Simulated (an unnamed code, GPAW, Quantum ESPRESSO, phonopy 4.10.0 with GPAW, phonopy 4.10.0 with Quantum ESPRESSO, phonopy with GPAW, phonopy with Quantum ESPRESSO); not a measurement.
**BaS (Fm-3m): bases and programs for finite displacements**

How far do programs and bases agree on the phonons of BaS (Fm-3m)?

Program: Quantum ESPRESSO 7.5. Level of theory: DFT LDA, plane waves, GBRV ultrasoft pseudopotentials (first level). Results are calculated unless marked as measured.

Report form: the programs' logs are mostly left out.

### Step 1. The structure

Symmetry: Fm-3m, No. 225, cubic system. The conventional cell has a = 6.388 Å, b = 6.388 Å, c = 6.388 Å, α = 90.00°, β = 90.00°, γ = 90.00°. Ba has 6 S at 3.19 Å nearest. S has 6 Ba at 3.19 Å nearest. Farther neighbours and most contacts between anions are not listed.

### Step 2. A probe with smearing

A cheap run with smearing and empty bands tells whether the crystal has a gap, which sets the smearing width and the k meshes later on.

This step: DFT LDA, scalar-relativistic, plane waves, PAW; PAW set soft_1 (unnamed code).

input.yaml

```yaml
crystal:
  lattice:
    - [-3.19375, 0.0, 3.19375]
    - [0.0, 3.19375, 3.19375]
    - [-3.19375, 3.19375, 0.0]
  atoms:
    - { symbol: Ba, position: [0.0, 0.0, 0.0] }
    - { symbol: S, position: [0.5, 0.5, 0.5] }
kpoints:
  mp_grid: { grid: [6, 6, 6] }
hamiltonian:
  xc: lda
  pseudopotentials: { kind: paw, paw: { folder: soft_1 }, xc_functional: pbe }
scf:
  occupations: { method: gaussian, width: 0.1 }
output:
  forces: true
  stress: true
  eigenvalues: true
```

Command:

```bash
$ dft run input.yaml --threads 4 --pin off --max-ram 9216MiB --backend cpu --events-out ev --progress --plain --runs-dir out
```

The job ended after 0.48 s (4 threads of Arm Neoverse V1, shared host; peak memory 0.3 GiB; 1.3 s of CPU time).

Numbers from this step:

```
pressure          : -2.468 GPa
gap on the k-mesh : 2.007 eV
volume per atom   : 32.58 Å³
```

A gap of 2.0 eV opens on this mesh, so the crystal is taken as an insulator; the start stands at -2.5 GPa.

### Step 3. Relaxing the cell, Quantum ESPRESSO LDA

A level has its own equilibrium cell, which is sought here; levels that aren't relaxed below take the first one's cell. Plane waves with GBRV ultrasoft potentials: the basis doesn't move with the atoms and converges with the cutoff.

This step: DFT LDA, plane waves, GBRV ultrasoft pseudopotentials (Quantum ESPRESSO 7.5).

relax.py

```python
import os
import numpy as np
from ase.io import read, write
from ase.calculators.espresso import Espresso, EspressoProfile
from ase.constraints import FixSymmetry
from ase.optimize import BFGS
from ase.filters import FrechetCellFilter

def calculator(label):
    return Espresso(profile=EspressoProfile(command='mpirun -n 4 pw.x -nk 4', pseudo_dir=os.path.abspath('pseudo')), directory=label,
                    pseudopotentials={'Ba': 'Ba.upf', 'S': 'S.upf'}, kpts=(6, 6, 6),
                    input_data=dict(ecutwfc=54.0, ecutrho=324.0, occupations='smearing', smearing='gaussian', degauss=0.002, conv_thr=1e-10,
                                    mixing_beta=0.7, electron_maxstep=200, tprnfor=True, tstress=True))

atoms = read('POSCAR')
atoms.set_constraint(FixSymmetry(atoms, symprec=1e-3))
atoms.calc = calculator('relax')
opt = BFGS(FrechetCellFilter(atoms), trajectory='relax.traj')
if not opt.run(fmax=0.002, steps=80):
    raise RuntimeError('relaxation not converged')
print('cell', atoms.cell.cellpar().round(4), 'volume per atom', round(atoms.get_volume() / len(atoms), 4))
```

POSCAR

```
Ba S 
 1.0000000000000000
    -3.1937500000000001    0.0000000000000000    3.1937500000000001
     0.0000000000000000    3.1937500000000001    3.1937500000000001
    -3.1937500000000001    3.1937500000000001    0.0000000000000000
 Ba  S  
   1   1
Direct
 -0.0000000000000000  0.0000000000000000 -0.0000000000000000
  0.5000000000000000  0.5000000000000000  0.5000000000000000
```

Command:

```bash
$ python relax.py
```

Relaxation path:

| step | energy less that of the first step (eV) | volume (Å³) |
| --- | --- | --- |
| 1 | 0.0000 | 65.15 |
| 2 | -0.0078 | 64.53 |
| 3 | -0.0218 | 61.90 |
| 4 | -0.0219 | 62.07 |

| conventional cell, symmetrised | before | after | change |
| --- | --- | --- | --- |
| a (Å) | 6.388 | 6.285 | -1.6 % |
| b (Å) | 6.388 | 6.285 | -1.6 % |
| c (Å) | 6.388 | 6.285 | -1.6 % |
| volume (Å³/atom) | 32.58 | 31.03 | -4.7 % |

The relaxed structure:

```
Ba S
1.0
    -3.14249    0.00000    3.14249
     0.00000    3.14249    3.14249
    -3.14249    3.14249    0.00000
Ba S
1 1
Direct
  0.00000 0.00000 0.00000
  0.50000 0.50000 0.50000
```

Worked out from the results:

- volume per atom: 31.03 Å³

The cutoff is raised for this step, since the stress converges more slowly than the forces and a low one would shrink the cell.

### Step 4. Forces on displaced supercells, Quantum ESPRESSO LDA (own cell)

Moving one atom of a 2×2×2 supercell by 0.02 Å and reading all forces gives a row of force constants; symmetry keeps the number of cells small.

forces.py

```python
import os
import numpy as np
from ase.io import read, write
from ase.calculators.espresso import Espresso, EspressoProfile
from glob import glob

def calculator(label):
    return Espresso(profile=EspressoProfile(command='mpirun -n 4 pw.x -nk 4', pseudo_dir=os.path.abspath('pseudo')), directory=label,
                    pseudopotentials={'Ba': 'Ba.upf', 'S': 'S.upf'}, kpts=(3, 3, 3),
                    input_data=dict(ecutwfc=40.0, ecutrho=240.0, occupations='smearing', smearing='gaussian', degauss=0.002, conv_thr=1e-10,
                                    mixing_beta=0.7, electron_maxstep=200, tprnfor=True, tstress=False))

forces = []
for name in sorted(glob('POSCAR-*')):
    atoms = read(name, format='vasp')
    atoms.calc = calculator(name.replace('POSCAR', 'disp'))
    forces.append(atoms.get_forces())
    print(name, 'energy', round(atoms.get_potential_energy(), 6), 'eV  largest force', round(float(abs(forces[-1]).max()), 5), 'eV/A', flush=True)
np.save('forces.npy', np.array(forces))
```

POSCAR

```
Ba S 
 1.0000000000000000
    -3.1424888000000011    0.0000000000000000    3.1424888000000006
     0.0000000000000000    3.1424888000000002    3.1424888000000006
    -3.1424888000000011    3.1424888000000006    0.0000000000000000
 Ba  S  
   1   1
Direct
 -0.0000000000000000  0.0000000000000000  0.0000000000000000
  0.4999999999999999  0.5000000000000000  0.5000000000000000
```

displace.py

```python
import phonopy
from phonopy.interface.calculator import read_crystal_structure, write_supercells_with_displacements

cell, info = read_crystal_structure('POSCAR', interface_mode='vasp')
ph = phonopy.Phonopy(cell, supercell_matrix=[2, 2, 2], primitive_matrix='P')
ph.generate_displacements(distance=0.02)
write_supercells_with_displacements('vasp', ph.supercell, ph.supercells_with_displacements)
ph.save('phonopy_disp.yaml')
print(len(ph.supercells_with_displacements), 'displaced supercells of', len(ph.supercell), 'atoms')
```

Command:

```bash
$ python displace.py
$ python forces.py
```

The largest force components lie between 0.051 and 0.065 eV/Å. The forces are taken at 40 Ry, well under the cutoff of the relaxation, so they carry a larger basis error.

### Step 5. Force constants by phonopy, Quantum ESPRESSO LDA (own cell)

Forces over shifts give the constants, symmetry fills in the rest, and the drift of the forces is removed so that the acoustic modes vanish at Γ. Only wavevectors that fit the supercell are exact.

phonons.py

```python
import numpy as np
import phonopy

ph = phonopy.load('phonopy_disp.yaml', produce_fc=False, is_nac=False)
f = np.load('forces.npy')
ph.forces = f - f.mean(axis=1, keepdims=True)
ph.produce_force_constants()
ph.symmetrize_force_constants()
ph.run_mesh([2, 2, 2], is_gamma_center=True)
for q, w, x in zip(ph.mesh.qpoints, ph.mesh.weights, ph.mesh.frequencies):
    print('q', np.round(q, 4), 'weight', w, 'THz', np.round(x, 3))
ph.run_mesh([15, 15, 15], is_gamma_center=True)
ph.run_thermal_properties(temperatures=[100, 300], cutoff_frequency=0.05)
for t, F, S, C in zip(*ph.thermal_properties.thermal_properties):
    print(f'T {t:.0f} K  F {F:.3f} kJ/mol  S {S:.3f} J/K/mol  Cv {C:.3f} J/K/mol')
```

Command:

```bash
$ python phonons.py
```

Numbers from this step:

| Item | Value |
| --- | --- |
| share of modes beyond 3i cm⁻¹ on the dense interpolated mesh | 0 |
| mean frequency | 132.1 cm⁻¹ |
| Debye temperature (second moment) | 262 K |
| logarithmic mean frequency | 121.3 cm⁻¹ |
| lowest frequency on the path | 0 cm⁻¹ |
| highest optical zone-centre mode (no LO-TO term) | 152.7 cm⁻¹ |
| lowest optical zone-centre mode | 152.7 cm⁻¹ |
| lowest mode on the q mesh (acoustic ones at the zone centre apart) | 62.86 cm⁻¹ |
| zero-point energy per atom | 24.56 meV |
| heat capacity at 300 K | 24.02 J/(mol atoms K) |
| vibrational entropy at 300 K | 38.94 J/(mol atoms K) |

No LO-TO term; unit eigenvectors of the mass-weighted matrix. The modes at Γ (shares of kinetic energy by element, %):

| mode | frequency (cm⁻¹) | symmetry | Ba % | S % |
| --- | --- | --- | --- | --- |
| 1 | 0.0 | T1u | 81 | 19 |
| 2 | 0.0 | T1u | 81 | 19 |
| 3 | 0.0 | T1u | 81 | 19 |
| 4 | 152.7 | T1u | 19 | 81 |
| 5 | 152.7 | T1u | 19 | 81 |
| 6 | 152.7 | T1u | 19 | 81 |

Displacements in mode 4 (152.7 cm⁻¹), the largest set to 1:
```
Ba1  0.00  0.00 -0.23
S2   0.00  0.01  1.00
```

Frequencies (cm⁻¹) at each irreducible wavevector; negative means imaginary. Frequencies by wavevector:

| q (fractions) | star | mode 1 | mode 2 | mode 3 | mode 4 | mode 5 | mode 6 |
| --- | --- | --- | --- | --- | --- | --- | --- |
| 0 0 0 | 1 | 0 | 0 | 0 | 152.7 | 152.7 | 152.7 |
| -0.5 0 0 | 4 | 78.16 | 78.16 | 137.1 | 174.6 | 174.6 | 229 |
| -0.5 -0.5 0 | 3 | 62.86 | 62.86 | 105.2 | 161.6 | 161.6 | 179.5 |

Phonopy, no LO-TO term. The phonon branches at the labelled points (cm⁻¹):

| point | branch 1 | branch 2 | branch 3 | branch 4 | branch 5 | branch 6 |
| --- | --- | --- | --- | --- | --- | --- |
| Γ | 0 | 0 | 0 | 153 | 153 | 153 |
| halfway | 58 | 58 | 94 | 170 | 170 | 173 |
| X | 63 | 63 | 105 | 162 | 162 | 180 |
| halfway | 66 | 76 | 104 | 162 | 168 | 182 |
| U | 73 | 98 | 101 | 161 | 182 | 186 |
| jump to K | 73 | 98 | 101 | 161 | 182 | 186 |
| halfway | 62 | 71 | 106 | 159 | 180 | 194 |
| Γ | 0 | 0 | 0 | 153 | 153 | 153 |
| halfway | 56 | 56 | 99 | 164 | 164 | 193 |
| L | 78 | 78 | 137 | 175 | 175 | 229 |
| halfway | 78 | 88 | 121 | 167 | 179 | 209 |
| W | 91 | 94 | 94 | 165 | 183 | 183 |
| halfway | 76 | 78 | 103 | 163 | 170 | 183 |
| X | 63 | 63 | 105 | 162 | 162 | 180 |

Phonopy on the run's constants, 15x15x15 mesh, Gaussian sigma 2.0 cm-1. The phonon density of states by wavenumber; read off at these points; values in 1/cm⁻¹/cell:

| wavenumber (cm⁻¹) | Ba | S |
| --- | --- | --- |
| -5.0 | 3.8e-6 | 1.3e-6 |
| 0.0 | 1.4e-4 | 3.0e-5 |
| 5.0 | 6.3e-6 | 0 |
| 10.0 | 4.4e-6 | 0 |
| 15.0 | 4.9e-4 | 1.1e-4 |
| 20.0 | 7.9e-4 | 1.7e-4 |
| 25.0 | 6.5e-4 | 1.3e-4 |
| 30.0 | 0.00267 | 5.3e-4 |
| 35.0 | 0.00192 | 3.6e-4 |
| 40.0 | 0.00359 | 5.8e-4 |
| 45.0 | 0.00627 | 9.9e-4 |
| 50.0 | 0.00655 | 8.6e-4 |
| 55.0 | 0.0134 | 0.00172 |
| 60.0 | 0.0159 | 0.00168 |
| 65.0 | 0.0393 | 0.00427 |
| 70.0 | 0.0511 | 0.00426 |
| 75.0 | 0.0884 | 0.004 |
| 76.6 | 0.0951 | 0.00392 |
| 80.0 | 0.0664 | 0.00273 |
| 85.0 | 0.0397 | 0.00183 |
| 90.0 | 0.0348 | 0.00190 |
| 95.0 | 0.0196 | 0.00105 |
| 100.0 | 0.0200 | 9.5e-4 |
| 105.0 | 0.0426 | 0.00207 |
| 110.0 | 0.0355 | 0.00165 |
| 115.0 | 0.0265 | 9.9e-4 |
| 120.0 | 0.0218 | 7.8e-4 |
| 125.0 | 0.0154 | 5.0e-4 |
| 130.0 | 0.00847 | 2.1e-4 |
| 135.0 | 0.00396 | 5.5e-5 |
| 140.0 | 2.4e-4 | 0 |
| 145.0 | 0 | 0 |
| 150.0 | 9.6e-5 | 4.6e-4 |
| 155.0 | 0.00145 | 0.00907 |
| 160.0 | 0.00397 | 0.0511 |
| 163.3 | 0.00793 | 0.116 |
| 165.0 | 0.00786 | 0.114 |
| 170.0 | 0.00558 | 0.0682 |
| 175.0 | 0.00469 | 0.0633 |
| 180.0 | 0.00452 | 0.0656 |
| 185.0 | 0.00304 | 0.0508 |
| 190.0 | 0.00137 | 0.0325 |
| 195.0 | 7.5e-4 | 0.0281 |
| 200.0 | 4.6e-4 | 0.0228 |
| 205.0 | 3.7e-4 | 0.0218 |
| 210.0 | 1.8e-4 | 0.0122 |
| 215.0 | 1.2e-4 | 0.0122 |
| 220.0 | 4.7e-5 | 0.00747 |
| 225.0 | 1.6e-5 | 0.00483 |
| 230.0 | 0 | 8.6e-4 |
| 235.0 | 0 | 3.1e-6 |

Harmonic thermodynamic functions per atom, summed by phonopy over a mesh off the zone centre; melting is ignored. Thermodynamic functions:

| T (K) | F_vib (meV/atom) | S (J/mol-atom/K) | C_V (J/mol-atom/K) |
| --- | --- | --- | --- |
| 0 | 24.56 | 0 | 0 |
| 50 | 23.8 | 4.96 | 9.736 |
| 100 | 18.64 | 14.82 | 18.35 |
| 200 | -4.87 | 29.39 | 22.95 |
| 300 | -40.57 | 38.94 | 24.02 |
| 400 | -84.7 | 45.91 | 24.42 |
| 500 | -135.2 | 51.38 | 24.6 |
| 600 | -190.9 | 55.87 | 24.71 |
| 700 | -250.8 | 59.69 | 24.77 |
| 800 | -314.4 | 63 | 24.81 |
| 900 | -381.2 | 65.92 | 24.84 |
| 1000 | -451 | 68.54 | 24.86 |

The lowest mode on the 2×2×2 mesh, acoustic ones at Γ apart, lies at 63 cm⁻¹.

### Step 6. The level's own cell, GPAW LDA

A level has its own equilibrium cell, which is sought here; levels that aren't relaxed below take the first one's cell. Plane waves don't move with the atoms and converge with the cutoff; the PAW setups add fixed atomic parts.

This step: DFT LDA, scalar-relativistic, plane waves, GPAW PAW setups (GPAW 26.7.0).

relax.py

```python
import os
import numpy as np
from ase.io import read, write
from gpaw import GPAW, PW, FermiDirac
from ase.constraints import FixSymmetry
from ase.optimize import BFGS
from ase.filters import FrechetCellFilter

def calculator(label):
    return GPAW(mode=PW(650), xc='LDA', kpts={'size': (6, 6, 6), 'gamma': True}, occupations=FermiDirac(0.01),
                convergence={'forces': 1e-4, 'density': 1e-7}, maxiter=200, txt=label + '.txt')

atoms = read('POSCAR')
atoms.set_constraint(FixSymmetry(atoms, symprec=1e-3))
atoms.calc = calculator('relax')
opt = BFGS(FrechetCellFilter(atoms), trajectory='relax.traj')
if not opt.run(fmax=0.002, steps=80):
    raise RuntimeError('relaxation not converged')
print('cell', atoms.cell.cellpar().round(4), 'volume per atom', round(atoms.get_volume() / len(atoms), 4))
```

POSCAR is that of step 4.

Command:

```bash
$ mpirun -n 4 gpaw python relax.py
```

Hardware: 4 MPI ranks.

The steps of the relaxation:

| step | energy less that of the first step (eV) | volume (Å³) |
| --- | --- | --- |
| 1 | 0.0000 | 62.07 |
| 2 | 0.0000 | 62.11 |
| 3 | -0.0002 | 62.26 |

| conventional cell, symmetrised | before | after | change |
| --- | --- | --- | --- |
| a (Å) | 6.285 | 6.292 | +0.1 % |
| b (Å) | 6.285 | 6.292 | +0.1 % |
| c (Å) | 6.285 | 6.292 | +0.1 % |
| volume (Å³/atom) | 31.03 | 31.13 | +0.3 % |

The relaxed structure:

```
Ba S
1.0
    -3.14575    0.00000    3.14575
     0.00000    3.14575    3.14575
    -3.14575    3.14575    0.00000
Ba S
1 1
Cartesian
  0.0000 0.0000 0.0000
  -3.1458 3.1458 3.1458
```

Worked out from the results:

```yaml
volume_per_atom: 31.13 Å³
```

Its volume is 0.3 % above that of the first level. The cutoff is raised for this step, since the stress converges more slowly than the forces and a low one would shrink the cell.

### Step 7. Forces on displaced supercells, GPAW LDA (own cell)

forces.py

```python
import os
import numpy as np
from ase.io import read, write
from gpaw import GPAW, PW, FermiDirac
from glob import glob
from ase.parallel import parprint, world

def calculator(label):
    return GPAW(mode=PW(500), xc='LDA', kpts={'size': (3, 3, 3), 'gamma': True}, occupations=FermiDirac(0.01),
                convergence={'forces': 1e-4, 'density': 1e-7}, maxiter=200, txt=label + '.txt')

forces = []
for name in sorted(glob('POSCAR-*')):
    atoms = read(name, format='vasp')
    atoms.calc = calculator(name.replace('POSCAR', 'disp'))
    forces.append(atoms.get_forces())
    parprint(name, 'energy', round(atoms.get_potential_energy(), 6), 'eV  largest force', round(float(abs(forces[-1]).max()), 5), 'eV/A', flush=True)
if world.rank == 0:
    np.save('forces.npy', np.array(forces))
```

POSCAR

```
Ba S 
 1.0000000000000000
    -3.1457514999999980    0.0000000000000000    3.1457514999999980
     0.0000000000000000    3.1457514999999971    3.1457514999999980
    -3.1457514999999980    3.1457514999999976    0.0000000000000000
 Ba  S  
   1   1
Direct
 -0.0000000000000000  0.0000000000000000  0.0000000000000000
  0.4999999999999998  0.5000000000000001  0.5000000000000001
```

displace.py is that of step 4.

Command:

```bash
$ python displace.py
$ mpirun -n 4 gpaw python forces.py
```

Worked out from the results:

* net force left over, by displaced cell: 0, 0 eV/Å

The largest force components lie between 0.052 and 0.065 eV/Å.

### Step 8. Force constants by phonopy, GPAW LDA (own cell)

phonons.py is that of step 5.

Command:

```bash
$ python phonons.py
```

Worked out from the results:

```yaml
mean_frequency: 132.6 cm⁻¹
debye_temperature_second_moment: 264 K
logarithmic_mean_frequency: 121.7 cm⁻¹
highest_optical_zone_centre_mode_no_lo_to_term: 152.9 cm⁻¹
lowest_optical_zone_centre_mode: 152.9 cm⁻¹
lowest_mode_on_the_q_mesh_acoustic_ones_at_the_zone_centre_apart: 63.37 cm⁻¹
zero_point_energy_per_atom: 24.66 meV
heat_capacity_at_300_k: 24.01 J/(mol atoms K)
vibrational_entropy_at_300_k: 38.85 J/(mol atoms K)
```

No LO-TO term; unit eigenvectors of the mass-weighted matrix. Modes at Γ, with each element's share of the kinetic energy:

| mode | frequency (cm⁻¹) | symmetry | Ba % | S % |
| --- | --- | --- | --- | --- |
| 1 | 0.0 | T1u | 81 | 19 |
| 2 | 0.0 | T1u | 81 | 19 |
| 3 | 0.0 | T1u | 81 | 19 |
| 4 | 152.9 | T1u | 19 | 81 |
| 5 | 152.9 | T1u | 19 | 81 |
| 6 | 152.9 | T1u | 19 | 81 |

Frequencies (cm⁻¹) at each irreducible wavevector; negative means imaginary. Frequencies by wavevector:

| q (fractions) | star | mode 1 | mode 2 | mode 3 | mode 4 | mode 5 | mode 6 |
| --- | --- | --- | --- | --- | --- | --- | --- |
| 0 0 0 | 1 | 0 | 0 | 0 | 152.9 | 152.9 | 152.9 |
| -0.5 0 0 | 4 | 78.23 | 78.23 | 136.9 | 176.3 | 176.3 | 229 |
| -0.5 -0.5 0 | 3 | 63.37 | 63.37 | 105.4 | 162.2 | 162.2 | 181 |

Phonopy, no LO-TO term. The phonon branches at the labelled points (cm⁻¹):

| point | branch 1 | branch 2 | branch 3 | branch 4 | branch 5 | branch 6 |
| --- | --- | --- | --- | --- | --- | --- |
| Γ | 0 | 0 | 0 | 153 | 153 | 153 |
| halfway | 58 | 58 | 94 | 170 | 170 | 174 |
| X | 63 | 63 | 105 | 162 | 162 | 181 |
| halfway | 67 | 76 | 104 | 162 | 168 | 183 |
| U | 73 | 98 | 102 | 162 | 183 | 188 |
| jump to K | 73 | 98 | 102 | 162 | 183 | 188 |
| halfway | 63 | 71 | 106 | 160 | 181 | 194 |
| Γ | 0 | 0 | 0 | 153 | 153 | 153 |
| halfway | 57 | 57 | 99 | 164 | 164 | 193 |
| L | 78 | 78 | 137 | 176 | 176 | 229 |
| halfway | 79 | 88 | 121 | 168 | 180 | 209 |
| W | 91 | 94 | 94 | 166 | 184 | 184 |
| halfway | 76 | 79 | 103 | 164 | 171 | 184 |
| X | 63 | 63 | 105 | 162 | 162 | 181 |

Phonopy on the run's constants, 15x15x15 mesh, Gaussian sigma 2.0 cm-1. The phonon density of states by wavenumber; read off at these points; values in 1/cm⁻¹/cell:

| wavenumber (cm⁻¹) | Ba | S |
| --- | --- | --- |
| -5.0 | 3.8e-6 | 1.3e-6 |
| 0.0 | 1.4e-4 | 3.0e-5 |
| 5.0 | 6.3e-6 | 0 |
| 10.0 | 4.4e-6 | 0 |
| 15.0 | 4.6e-4 | 1.0e-4 |
| 20.0 | 8.1e-4 | 1.8e-4 |
| 25.0 | 6.1e-4 | 1.2e-4 |
| 30.0 | 0.00254 | 5.0e-4 |
| 35.0 | 0.00205 | 3.8e-4 |
| 40.0 | 0.00348 | 5.6e-4 |
| 45.0 | 0.00621 | 9.7e-4 |
| 50.0 | 0.00642 | 8.4e-4 |
| 55.0 | 0.0130 | 0.00166 |
| 60.0 | 0.0155 | 0.00160 |
| 65.0 | 0.0377 | 0.00400 |
| 70.0 | 0.0509 | 0.00427 |
| 75.0 | 0.0878 | 0.00392 |
| 76.6 | 0.0956 | 0.00385 |
| 80.0 | 0.0679 | 0.00274 |
| 85.0 | 0.0395 | 0.00176 |
| 90.0 | 0.0355 | 0.00188 |
| 95.0 | 0.0201 | 0.00105 |
| 100.0 | 0.0195 | 8.9e-4 |
| 105.0 | 0.0427 | 0.00198 |
| 110.0 | 0.0361 | 0.00160 |
| 115.0 | 0.0267 | 9.4e-4 |
| 120.0 | 0.0216 | 7.3e-4 |
| 125.0 | 0.0155 | 4.8e-4 |
| 130.0 | 0.00853 | 1.9e-4 |
| 135.0 | 0.00388 | 4.9e-5 |
| 140.0 | 2.1e-4 | 0 |
| 145.0 | 0 | 0 |
| 150.0 | 7.2e-5 | 3.4e-4 |
| 155.0 | 0.00124 | 0.00722 |
| 160.0 | 0.00291 | 0.0308 |
| 165.0 | 0.00778 | 0.118 |
| 170.0 | 0.00587 | 0.0757 |
| 175.0 | 0.00445 | 0.0623 |
| 180.0 | 0.00431 | 0.0648 |
| 185.0 | 0.00329 | 0.0558 |
| 190.0 | 0.00166 | 0.0381 |
| 195.0 | 7.5e-4 | 0.0276 |
| 200.0 | 5.1e-4 | 0.0246 |
| 205.0 | 3.7e-4 | 0.0223 |
| 210.0 | 1.9e-4 | 0.0127 |
| 215.0 | 1.2e-4 | 0.0125 |
| 220.0 | 5.3e-5 | 0.00757 |
| 225.0 | 1.5e-5 | 0.00483 |
| 230.0 | 0 | 8.2e-4 |
| 235.0 | 0 | 2.9e-6 |

Harmonic thermodynamic functions per atom, summed by phonopy over a mesh off the zone centre; melting is ignored. Thermodynamic functions:

| T (K) | F_vib (meV/atom) | S (J/mol-atom/K) | C_V (J/mol-atom/K) |
| --- | --- | --- | --- |
| 0 | 24.66 | 0 | 0 |
| 50 | 23.9 | 4.93 | 9.691 |
| 100 | 18.77 | 14.75 | 18.31 |
| 200 | -4.66 | 29.3 | 22.93 |
| 300 | -40.28 | 38.85 | 24.01 |
| 400 | -84.31 | 45.82 | 24.41 |
| 500 | -134.7 | 51.29 | 24.6 |
| 600 | -190.3 | 55.78 | 24.7 |
| 700 | -250.1 | 59.6 | 24.77 |
| 800 | -313.7 | 62.91 | 24.81 |
| 900 | -380.4 | 65.83 | 24.84 |
| 1000 | -450 | 68.45 | 24.86 |

The highest mode goes from 229.0 cm⁻¹ in the first level to 229.0 cm⁻¹, in a cell 0.3 % larger.

(Continued in part 2 of 2.)

[Host names and launcher messages were left out of these logs when they were recorded.]

[Logs are printed without paths, hosts, clocks, repeated set-up lines and the standing remarks that a program may print on its own settings, such as how far it seeks lower states.]

[Hosts, paths, dates, database ids (printed as entryN), source tags and the programs' standing remarks are cut or masked in the printed files.]
